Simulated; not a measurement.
# Collinear magnetic orders of GdSi2Ni2, part 2 of 2

Does GdSi2Ni2 prefer parallel or opposed moments?

Plane-wave spin-polarised DFT; first run at LDA with U = 6 eV on Gd f; each input names its own settings.

So far, largest site moment (μB): 7.07 in steps 2, 3 and 4.

In doubt: couplings from runs with rigid moments are approximate, which bears on exchange couplings and what follows from them.

### 5. Start 4: antiferro q=(1/2,1/2,1/2) +−+−+−

Level of this step: LDA with U = 6 eV on Gd f; plane-wave spin-polarised DFT, collinear, default PAW files, self-consistent single point.

A self-consistent run from these starting moments shows which magnetic state they lead to.

The cell is doubled to 10 atoms to hold this order.

This run holds the same structure in another cell (a 5.530 → 11.061 Å, b 11.061 → 9.531 Å, c 5.530 → 3.969 Å, α 137.9 → 90.0°, β 137.9 → 69.0°, γ 61.0 → 30.5°).

input.yaml reads:

```yaml
crystal:
  lattice:
    - [-3.96903528, 3.96903528, 9.5306408]
    - [0.0, 0.0, 9.5306408]
    - [0.0, 3.96903528, 0.0]
  atoms:
    - { symbol: Gd, position: [0.0, 0.0, 0.0], spin: 7.0 }
    - { symbol: Gd, position: [0.5, 0.0, 0.0], spin: -7.0 }
    - { symbol: Si, position: [0.0, 0.62875996, 0.0] }
    - { symbol: Si, position: [0.5, 0.62875996, 0.0] }
    - { symbol: Si, position: [0.0, 0.37124004, 0.0] }
    - { symbol: Si, position: [0.5, 0.37124004, 0.0] }
    - { symbol: Ni, position: [0.5, 0.75, 0.5], spin: 1.0 }
    - { symbol: Ni, position: [0.0, 0.75, 0.5], spin: -1.0 }
    - { symbol: Ni, position: [0.0, 0.25, 0.5], spin: 1.0 }
    - { symbol: Ni, position: [0.5, 0.25, 0.5], spin: -1.0 }
magnetization:
  spin_polarized: true
kpoints:
  mp_grid: { grid: [7, 14, 14] }
hamiltonian:
  xc: lda
  hubbard:
    sites: [{ species: Gd, l: f, u_eff: 6.0 }]
    projectors: ortho-atomic
scf:
  occupations: { method: fermi_dirac, width: 0.1 }
  lower_state_search: "off"
checkpoint:
  write: ground.run
  compress: false
  write_wavefunctions: false
  write_every: 100000
```

Started as:

```sh
$ dft run input.yaml --threads 4 --pin off --max-ram 8192MiB --backend cpu --events-out ev --progress --plain --runs-dir out
```

Numbers of over 12 decimals in the logs are rounded to 6 here.

What it wrote:

```text
[...]
Free energy (F): -43790.535757 eV
[...]
Internal energy: -43790.329240 eV  (E = F + TS)
E sigma→0 (E₀):  -43790.432499 eV
Entropy (-TS):   -0.206517 eV (-20.652 meV/atom)
Fermi energy:    14.265602 eV
[...]
Occupation matrices written to <dir>
[key lines of the parts left out:]
SCF converged after 17 iterations
Magnetization: 0.0000 μB (62.0000 up, 62.0000 down)
```

Run time: 3.4 min. Hardware: 4 threads of Arm Neoverse V2, shared host; peak memory 3 GiB; 14 min of CPU time.

The run ends antiferromagnetic, with moments up to 7.08 μB; some typed moments fell under 0.15 μB, 0.710 meV an atom below the first run in free energy.

### 6. Order 5, typed as antiferro q=(0,0,1/2) +−+−+−

A self-consistent run from these starting moments shows which magnetic state they lead to.

This order needs a doubled cell of 10 atoms.

This run holds the same structure in another cell (a 11.061 → 5.530 Å, b 9.531 → 5.530 Å, c 3.969 → 11.061 Å, α 90.0 → 137.9°, β 69.0 → 137.9°, γ 30.5 → 61.0°).

input.yaml, the sections that differ from step 5:

```yaml
crystal:
  lattice:
    - [-1.98451764, 1.98451764, 4.7653204]
    - [1.98451764, -1.98451764, 4.7653204]
    - [3.96903528, 3.96903528, -9.5306408]
  atoms:
    - { symbol: Gd, position: [0.0, 0.0, 0.0], spin: 7.0 }
    - { symbol: Gd, position: [0.0, 0.0, 0.5], spin: -7.0 }
    - { symbol: Si, position: [0.62875996, 0.62875996, 0.0] }
    - { symbol: Si, position: [0.62875996, 0.62875996, 0.5] }
    - { symbol: Si, position: [0.37124004, 0.37124004, 0.0] }
    - { symbol: Si, position: [0.37124004, 0.37124004, 0.5] }
    - { symbol: Ni, position: [0.25, 0.75, 0.25], spin: 1.0 }
    - { symbol: Ni, position: [0.25, 0.75, 0.75], spin: -1.0 }
    - { symbol: Ni, position: [0.75, 0.25, 0.25], spin: 1.0 }
    - { symbol: Ni, position: [0.75, 0.25, 0.75], spin: -1.0 }
kpoints:
  mp_grid: { grid: [14, 14, 7] }
# magnetization, hamiltonian, scf, checkpoint: as in step 5
```

What it wrote:

```text
[...]
Crystal: 10 atoms, lattice volume = 150.138 Å³
Basis set: ecut = 420 eV, 2933 PW (Γ)
Bands: 86, of which v1, the nominal top of the filled ones, is band 62 counted from 1 (61 counted from 0)
Symmetry: 4 space group operations
[...]
k-points: 228 of 1372 (time reversal used)
[...]
Starting moments: Σ|m| = 18 μB on 6 of 10 sites
[...]
Free energy (F): -43790.534803 eV
[...]
Internal energy: -43790.327496 eV  (E = F + TS)
E sigma→0 (E₀):  -43790.431149 eV
Entropy (-TS):   -0.207306 eV (-20.731 meV/atom)
Fermi energy:    14.264748 eV
[...]
Occupation matrices written to <dir>
[key lines of the parts left out:]
SCF converged after 18 iterations
Magnetization: -0.0000 μB (62.0000 up, 62.0000 down)
```

The job ended after 4.7 min (4 threads; peak memory 4.6 GiB).

The run ends antiferromagnetic, with moments up to 7.07 μB; some typed moments fell under 0.15 μB, 0.615 meV an atom below the first run in free energy.

### 7. The states side by side

Lowest of the starts tried; no proof of the ground state; magnetic atoms are those with over 0.25 μB in the lowest state with moments; «order kept» is no where a typed moment turned over or fell under 0.15 μB. Ranking, by row:

| typed order | final state | order kept | energy over the lowest (meV an atom) | energy (meV a magnetic atom) | largest moment (μB) | net moment (μB a cell) | atoms |
| --- | --- | --- | --- | --- | --- | --- | --- |
| antiferro q=(1/2,1/2,1/2) +-+-+- | antiferromagnetic | no | 0 | 0 | 7.076 | 0 | 10 |
| antiferro q=(0,0,1/2) +-+-+- | antiferromagnetic | no | 0.095 | 0.477 | 7.075 | 0 | 10 |
| antiferro q=(0,1/2,0) +--++- | antiferromagnetic | no | 0.304 | 1.52 | 7.071 | 0 | 10 |
| ferri ++- | ferromagnetic | no | 0.71 | 3.552 | 7.067 | 7.221 | 5 |
| ferro +++ | ferromagnetic | no | 0.71 | 3.552 | 7.067 | 7.221 | 5 |

### 8. Outcome

```
lowest state found                : antiferromagnetic (typed antiferro q=(1/2,1/2,1/2) +−+−+−)
largest site moment in that state : 7.08 μB
net moment a cell in that state   : 0 μB
next state                        : antiferromagnetic, 0.477 meV a magnetic atom higher
```

What this shows: Of the runs that finished, the antiferromagnetic state from the start «antiferro q=(1/2,1/2,1/2) +−+−+−» lies lowest, with moments up to 7.08 μB, 0.48 meV a magnetic atom below the next, another antiferromagnetic state. The two lowest states lie so close that the mesh, the functional or spin–orbit coupling could swap them. A coupling run on the lowest state with moments reads a negative rotation (-0.081 meV a cell at q = (0.14, 0.00, 0.00) of its cell, a point of a coarse mesh), so another order, collinear or not, may lie lower; for orders in the ranking the self-consistent energies outweigh this reading. These are free energies at a smearing of 0.1 eV; extrapolated to zero width the step to the next state is 0.675 meV a magnetic atom.

**Limits.** Only free energies at a smearing of 0.1 eV are compared; with states at the Fermi level the differences shift at zero width. Only 4 distinct end states were reached, which is no proof of the ground state: further patterns and wavevectors are not in the ranking. The cell is a computed entry of a database, at its computed volume; whether it is the phase that this substance takes at low temperature was not checked, so the results belong to this structure alone. The program's own search for lower states was off in the run that this rests on. The 4f shell is half filled, so it carries no orbital moment to first order.

[Logs and program files are shortened in this print: banners, set-up blocks, solver, clock and traceback lines can be left out without a mark of their own.]

[Logs are printed without paths, hosts, clocks, repeated set-up lines and the standing remarks that a program may print on its own settings, such as how far it seeks lower states.]

[Hosts, paths, dates, database ids (printed as entryN), source tags and the programs' standing remarks are cut or masked in the printed files.]

[Where a cell is said to come from a database of computed structures, the database is the Materials Project.]
